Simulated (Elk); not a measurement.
# Collinear magnetic orders of NiI2 with Elk, part 2 of 2

Does NiI2 prefer parallel or opposed moments, or none?

Elk 11.2.3 (patched build); PBE with U = 6.00 eV on Ni d; all-electron APW+lo, Dirac cores, scalar-relativistic bands.

So far. Step 2 (Start 1: ferro +): After 38 cycles the largest moment stands at 1.59 μB.

The database entry behind the starting cell differs from later determinations by our own check (an axis about 0.9 % short against later determinations), so it need not match the best structure at ambient conditions.

### Step 3. Start 2: antiferro q=(0,0,1/2) +-

An opposed order shows whether the pairs that it reverses prefer unlike signs.

The cell is doubled to 6 atoms to hold this order. Its mesh is chosen so that both cells sample the same points.

elk.in

```
tasks
  0

xctype
  20

rgkmax
  7.0

nempty
  8

swidth
  0.001837

reducebf
  0.6

epsengy
  1e-05

maxscl
  100

lmaxi
  3

lmaxo
  10

lmaxapw
  10

spinpol
  .true.

sppath
  './'

avec
  3.67740703852 2.12315194353 12.36762757703
  -3.67740703852 2.12315194353 12.36762757703
  0.00000000000 -8.49260777449 24.73525515406

atoms
  2
  'Ni.in'
  2
  0.0000000000 0.0000000000 0.0000000000   0.000000 0.000000 -0.200000
  0.0000000000 0.0000000000 0.5000000000   0.000000 0.000000 0.200000
  'I.in'
  4
  0.2500000000 0.2500000000 0.1250000000   0.000000 0.000000 0.000000
  0.2500000000 0.2500000000 0.6250000000   0.000000 0.000000 0.000000
  0.7500000000 0.7500000000 0.3750000000   0.000000 0.000000 0.000000
  0.7500000000 0.7500000000 0.8750000000   0.000000 0.000000 0.000000

ngridk
  8 8 4

dft+u
  1 1
  1 2 0.220496 0.000000
```

Started as:

```bash
OMP_NUM_THREADS=16 elk
```

Numbers of over 12 decimals in the logs are rounded to 6 here.

The program printed:

```text
Warning(init1): few empty states an atom for a second variation :    8.000000000
 they are its basis, with spin, DFT+U, afieldc (12 by default), in Hartree-Fock and RDMFT; 30 and more for pressures
Warning(linengy): could not find 2 linearisation energies in s.c. loop 7
Warning(gndstate): core states of species 1 leak from the muffin-tin :   0.2662627152E-03
Warning(gndstate): core states of species 2 leak from the muffin-tin :   0.2004280946E-03

--- INFO.OUT ---
┌─────────────────────────┐
│ Elk code version 11.2.3 │
└─────────────────────────┘

All units are atomic (Hartree, Bohr, etc.)

┌─────────────────────────────────────────────────┐
│ Ground-state run starting from atomic densities │
└─────────────────────────────────────────────────┘

Lattice vectors :
   3.677407039       2.123151944       12.36762758
  -3.677407039       2.123151944       12.36762758
   0.000000000      -8.492607774       24.73525515

Species : 1 (Ni)
 parameters loaded from : Ni.in
 name : nickel
 nuclear charge    :   -28.00000000
 electronic charge :    28.00000000
 atomic mass :    106991.5231
 muffin-tin radius :    2.400000000
 number of radial points in muffin-tin :    993
 inner part over the whole radius :   0.9944305101E-02
 number on inner part of muffin-tin    :    701
 approximate nuclear radius :   0.7325707712E-04
 number of mesh points to nuclear radius :    335
 atomic positions (lattice), magnetic fields (Cartesian) :
  1 :   0.00000000  0.00000000  0.00000000    0.00000000  0.00000000 -0.20000000
  2 :   0.00000000  0.00000000  0.50000000    0.00000000  0.00000000  0.20000000

Species : 2 (I)
 parameters loaded from : I.in
 name : iodine
 nuclear charge    :   -53.00000000
 electronic charge :    53.00000000
 atomic mass :    231332.6972
 muffin-tin radius :    2.600000000
 number of radial points in muffin-tin :   1193
 inner part over the whole radius :   0.9964907323E-02
 number on inner part of muffin-tin    :    851
 approximate nuclear radius :   0.9002358621E-04
 number of mesh points to nuclear radius :    431
 atomic positions (lattice), magnetic fields (Cartesian) :
  1 :   0.25000000  0.25000000  0.12500000    0.00000000  0.00000000  0.00000000
  2 :   0.25000000  0.25000000 -0.37500000    0.00000000  0.00000000  0.00000000
  3 :  -0.25000000 -0.25000000  0.37500000    0.00000000  0.00000000  0.00000000
  4 :  -0.25000000 -0.25000000 -0.12500000    0.00000000  0.00000000  0.00000000

Total number of atoms per unit cell :    6
Total muffin-tin volume :    410.3003781
 ratio of muffin-tin to unit cell volume :   0.3540882322

Spin treatment :
 spin-polarised
 global magnetic field (Cartesian) :    0.000000000       0.000000000       0.000000000
 collinear magnetisation in z-direction

Number of Bravais lattice symmetries :    4
Number of crystal symmetries         :    8
Crystal has inversion symmetry
Real symmetric eigensolver will be used

k-point grid :      8     8     4
k-point offset :    0.000000000       0.000000000       0.000000000
k-point set is reduced with full crystal symmetry group
Total number of k-points :       78

Muffin-tin radius times maximum |G+k| :    7.000000000
 using average radius
Maximum |G+k| for APW functions       :    2.763157895
Maximum (1/2)|G+k|²                   :    3.817520776
Maximum |G| for potential and density :    12.00000000
Constant for pseudocharge density :    8
 order of it for each species :   15  15
 order of it for pair densities of each species (exact exchange by exxq0 0: 19) :    8  10
Radial integration step length :    1

G-vector grid sizes :     50    50   100
Number of G-vectors :    33659

Maximum angular momentum used for
 APW functions            :   10
 outer part of muffin-tin :   10
 inner part of muffin-tin :    3

Number of empty states         :     48
Total number of valence states :    198
Total number of core states    :    168

Third-order local-orbitals added for an l without core states : T
Total number of local-orbitals :    104

Exchange-correlation functional :     20     0     0
 Perdew-Burke-Ernzerhof, Phys. Rev. Lett. 77, 3865 (1996)
 gradient requirement :    1
 generalised gradient approximation (GGA)

DFT+U calculation
 fully localised limit (FLL)
 see Phys. Rev. B 52, R5467 (1995)
 species : 1 (Ni), l = 2, U =   0.22049600, J =   0.00000000

Smearing type :    3
 Fermi-Dirac
Smearing width :   0.1837000000E-02
Effective electronic temperature (K) :    580.0787206

Mixing type :    3
 Broyden mixing, J. Phys. A: Math. Gen. 17, L317 (1984)

Kohn-Sham potential initialised from atomic data

┌──────────────────────────────┐
│ Self-consistent loop started │
└──────────────────────────────┘

┌─────────────────┐
│ Loop number : 1 │
└─────────────────┘

Energies :
 Fermi                       :     0.20998849403765E-01
 sum of occupied eigenvalues :     -19138.923920009
 electron kinetic            :      33282.314904002
 core electron kinetic       :      32197.199178807
 Coulomb                     :     -63946.285065539
 Coulomb potential           :     -51250.945826116
 nuclear-nuclear             :     -2992.6116421764
 electron-nuclear            :     -70711.557317059
 Hartree                     :      9757.8838936961
 Madelung                    :     -38320.812152482
 xc potential                :     -1170.2088048944
 xc effective B-field        :    -0.27373601103362E-01
 external B-field            :      0.000000
 exchange                    :     -841.03365733380
 correlation                 :     -14.163635818211
 DFT+U                       :      1.817840
 electron entropic           :    -0.14873772694873E-02
 total energy                :     -31517.351101890
 (external B-field energy excluded from total)

Density of states at Fermi energy :    130.5867124
 (states/Hartree/unit cell)

Estimated indirect band gap :   0.3182249856E-03
 from k-point 16 to k-point 57
Estimated direct band gap   :   0.1624625616E-02
 at k-point 30

Charges :
 core                        :    168.0000000
 valence                     :    100.0000000
 interstitial                :    10.31521460
 muffin-tins (core leakage)
  species : 1 (Ni)
   atom 1                    :    27.79605478     (  0.2569412073E-03)
   atom 2                    :    27.79605478     (  0.2569412073E-03)
  species : 2 (I)
   atom 1                    :    50.52316896     (  0.2023069891E-03)
   atom 2                    :    50.52316896     (  0.2023069891E-03)
   atom 3                    :    50.52316896     (  0.2023069891E-03)
   atom 4                    :    50.52316896     (  0.2023069891E-03)
 total in muffin-tins        :    257.6847854
 total calculated charge     :    267.9986722
 total charge                :    268.0000000
 error                       :   0.1327806555E-02

Moments :
 interstitial                :   0.2366510359E-16
 muffin-tins
  species : 1 (Ni)
   atom 1                    :   0.6585293799
   atom 2                    :  -0.6585293799
  species : 2 (I)
   atom 1                    :   0.5887879932E-01
   atom 2                    :  -0.5887879932E-01
   atom 3                    :  -0.5887879932E-01
   atom 4                    :   0.5887879932E-01
 total in muffin-tins        :    0.000000000
 total moment                :   0.2366510359E-16

[... earlier loops left out ...]

┌──────────────────┐
│ Loop number : 54 │
└──────────────────┘

Energies :
 Fermi                       :     0.178901
 sum of occupied eigenvalues :     -19104.022002809
 electron kinetic            :      33270.896419693
 core electron kinetic       :      32195.698443677
 Coulomb                     :     -63936.398324440
 Coulomb potential           :     -51260.972821602
 nuclear-nuclear             :     -2992.6116421764
 electron-nuclear            :     -70681.001377227
 Hartree                     :      9737.2146949633
 Madelung                    :     -38305.911913639
 xc potential                :     -1113.7687777732
 xc effective B-field        :    -0.176823
 external B-field            :      0.000000
 exchange                    :     -839.78410042205
 correlation                 :     -14.129941345531
 DFT+U                       :      1.659805
 electron entropic           :    -0.15171709122663E-08
 total energy                :     -31517.756141975
 (external B-field energy excluded from total)

Density of states at Fermi energy :   0.2498346897E-04
 (states/Hartree/unit cell)

Estimated indirect band gap :   0.5741954309E-01
 from k-point 48 to k-point 62
Estimated direct band gap   :   0.6220564024E-01
 at k-point 78

Charges :
 core                        :    168.0000000
 valence                     :    100.0000000
 interstitial                :    10.48930168
 muffin-tins (core leakage)
  species : 1 (Ni)
   atom 1                    :    26.83007607     (  0.2662627152E-03)
   atom 2                    :    26.83007607     (  0.2662627152E-03)
  species : 2 (I)
   atom 1                    :    50.96263654     (  0.2004280946E-03)
   atom 2                    :    50.96263654     (  0.2004280946E-03)
   atom 3                    :    50.96263654     (  0.2004280946E-03)
   atom 4                    :    50.96263654     (  0.2004280946E-03)
 total in muffin-tins        :    257.5106983
 total calculated charge     :    267.9986598
 total charge                :    268.0000000
 error                       :   0.1340244352E-02

Moments :
 interstitial                :  -0.2477037706E-16
 muffin-tins
  species : 1 (Ni)
   atom 1                    :   -1.586251415
   atom 2                    :    1.586251415
  species : 2 (I)
   atom 1                    :  -0.4652799227E-01
   atom 2                    :   0.4652799227E-01
   atom 3                    :   0.4652799227E-01
   atom 4                    :  -0.4652799227E-01
 total in muffin-tins        :    0.000000000
 total moment                :  -0.2477037706E-16

┌──────────────────────────────┐
│ Self-consistent loop stopped │
└──────────────────────────────┘

Warning : core states of species 1 leak from the muffin-tin :   0.2662627152E-03

Warning : core states of species 2 leak from the muffin-tin :   0.2004280946E-03

Wrote STATE.OUT
```

It took 44 min on 16 threads of Arm Neoverse V2, shared host; peak memory 3.7 GiB; 8.6 h of CPU time.

Spin moment in the muffin-tin sphere by atom:

| atom | spin moment in the muffin-tin sphere (μB) |
| --- | --- |
| Ni1 | -1.59 |
| Ni2 | 1.59 |
| I3 | -0.05 |
| I4 | 0.05 |
| I5 | 0.05 |
| I6 | -0.05 |

This step gave:

```yaml
density_of_states_at_the_fermi_level: 9.18e-7 states/eV/cell
moment_between_the_spheres: 0 μB
magnetization: 0 μB
final_state: antiferromagnetic
```

The seeded moments ended reversed as a whole, which leaves the pattern as it was.

It lies 1.54 meV a seeded atom over the first start, and its largest moment is 1.59 μB against 1.59 μB.

### Step 4. Run 3 (no spin polarisation)

This run holds no moments, which gives a state to set the others against.

elk.in

```
tasks
  0

xctype
  20

rgkmax
  7.0

nempty
  8

swidth
  0.001837

epsengy
  1e-05

maxscl
  100

lmaxi
  3

lmaxo
  10

lmaxapw
  10

sppath
  './'

avec
  3.67740703852 2.12315194353 12.36762757703
  -3.67740703852 2.12315194353 12.36762757703
  0.00000000000 -4.24630388725 12.36762757703

atoms
  2
  'Ni.in'
  1
  0.0000000000 0.0000000000 0.0000000000   0.000000 0.000000 0.000000
  'I.in'
  2
  0.2500000000 0.2500000000 0.2500000000   0.000000 0.000000 0.000000
  0.7500000000 0.7500000000 0.7500000000   0.000000 0.000000 0.000000

ngridk
  8 8 8

dft+u
  1 1
  1 2 0.220496 0.000000
```

Started as:

```bash
OMP_NUM_THREADS=16 elk
```

The program printed:

```text
Warning(init1): few empty states an atom for a second variation :    8.000000000
 they are its basis, with spin, DFT+U, afieldc (12 by default), in Hartree-Fock and RDMFT; 30 and more for pressures
Warning(gndstate): core states of species 1 leak from the muffin-tin :   0.2869912996E-03
Warning(gndstate): core states of species 2 leak from the muffin-tin :   0.1983651363E-03

--- INFO.OUT ---
┌─────────────────────────┐
│ Elk code version 11.2.3 │
└─────────────────────────┘

All units are atomic (Hartree, Bohr, etc.)

[...]
species : 2 (I)
   atom 1                    :    50.86950484     (  0.1983651363E-03)
   atom 2                    :    50.86950484     (  0.1983651363E-03)
 total in muffin-tins        :    128.8066275
 total calculated charge     :    133.9993130
 total charge                :    134.0000000
 error                       :   0.6870049091E-03

┌──────────────────────────────┐
│ Self-consistent loop stopped │
└──────────────────────────────┘

Warning : core states of species 1 leak from the muffin-tin :   0.2869912996E-03

Warning : core states of species 2 leak from the muffin-tin :   0.1983651363E-03

Wrote STATE.OUT

[key lines of the parts left out:]
total energy                :     -15758.815780161
```

It took 62 s on 16 threads; peak memory 1.3 GiB; 11 min of CPU time.

Read from the output:

```yaml
density_of_states_at_the_fermi_level: 5.716 states/eV/cell
final_state: non-magnetic (no spin polarisation)
```

It lies 1697 meV a seeded atom over the first start.

### Step 5. Energies of the orders

These are free energies at a smearing of 0.05 eV, so its entropy term is in the differences. They are divided by the number of seeded atoms, so that cells of unlike size compare. Wavevectors q in the names are fractions of the reciprocal vectors of the first run's cell.

Orders:

| start | final state | typed order kept | energy over the lowest (meV a seeded atom) | largest sphere moment (μB) | net moment (μB a primitive cell) | DOS at the Fermi level (states/eV a primitive cell) | mesh matched | CPU time (s) |
| --- | --- | --- | --- | --- | --- | --- | --- | --- |
| ferro + | ferromagnetic | yes | 0 | 1.588 | 2 | 0 | yes | 4146 |
| antiferro q=(0,0,1/2) +- | antiferromagnetic | yes | 1.54 | 1.586 | 0 | 0 | yes | 30897 |
| no spin polarisation | non-magnetic | - | 1697 | 0 | 0 | 5.716 | yes | 656.2 |

### Step 6. Summary of results

| Property | Result |
| --- | --- |
| lowest state found | ferromagnetic (typed ferro +) |
| largest site moment | 1.59 μB |
| next state | antiferromagnetic, 1.54 meV a seeded atom higher |
| run without spin seeds, over the lowest | 1697 meV a seeded atom |

What this shows: The lowest state found is ferromagnetic, reached from the start ferro +, with moments up to 1.59 μB. The two lowest states lie so close that the mesh, the functional or spin–orbit coupling could swap them. Under a U a spinless open shell is left with part-filled orbitals, which the U penalises, so its energy is no clean measure of what the moments gain. Only 3 starts are shown; other collinear patterns, canted and longer-period orders are not.

[Logs and program files are shortened in this print: banners, set-up blocks, solver, clock and traceback lines can be left out without a mark of their own.]

[Logs are printed without paths, hosts, clocks, repeated set-up lines and the standing remarks that a program may print on its own settings, such as how far it seeks lower states.]

[Hosts, paths, dates, database ids (printed as entryN), source tags and the programs' standing remarks are cut or masked in the printed files.]

[Where a cell is said to come from a database of computed structures, the database is the Materials Project.]
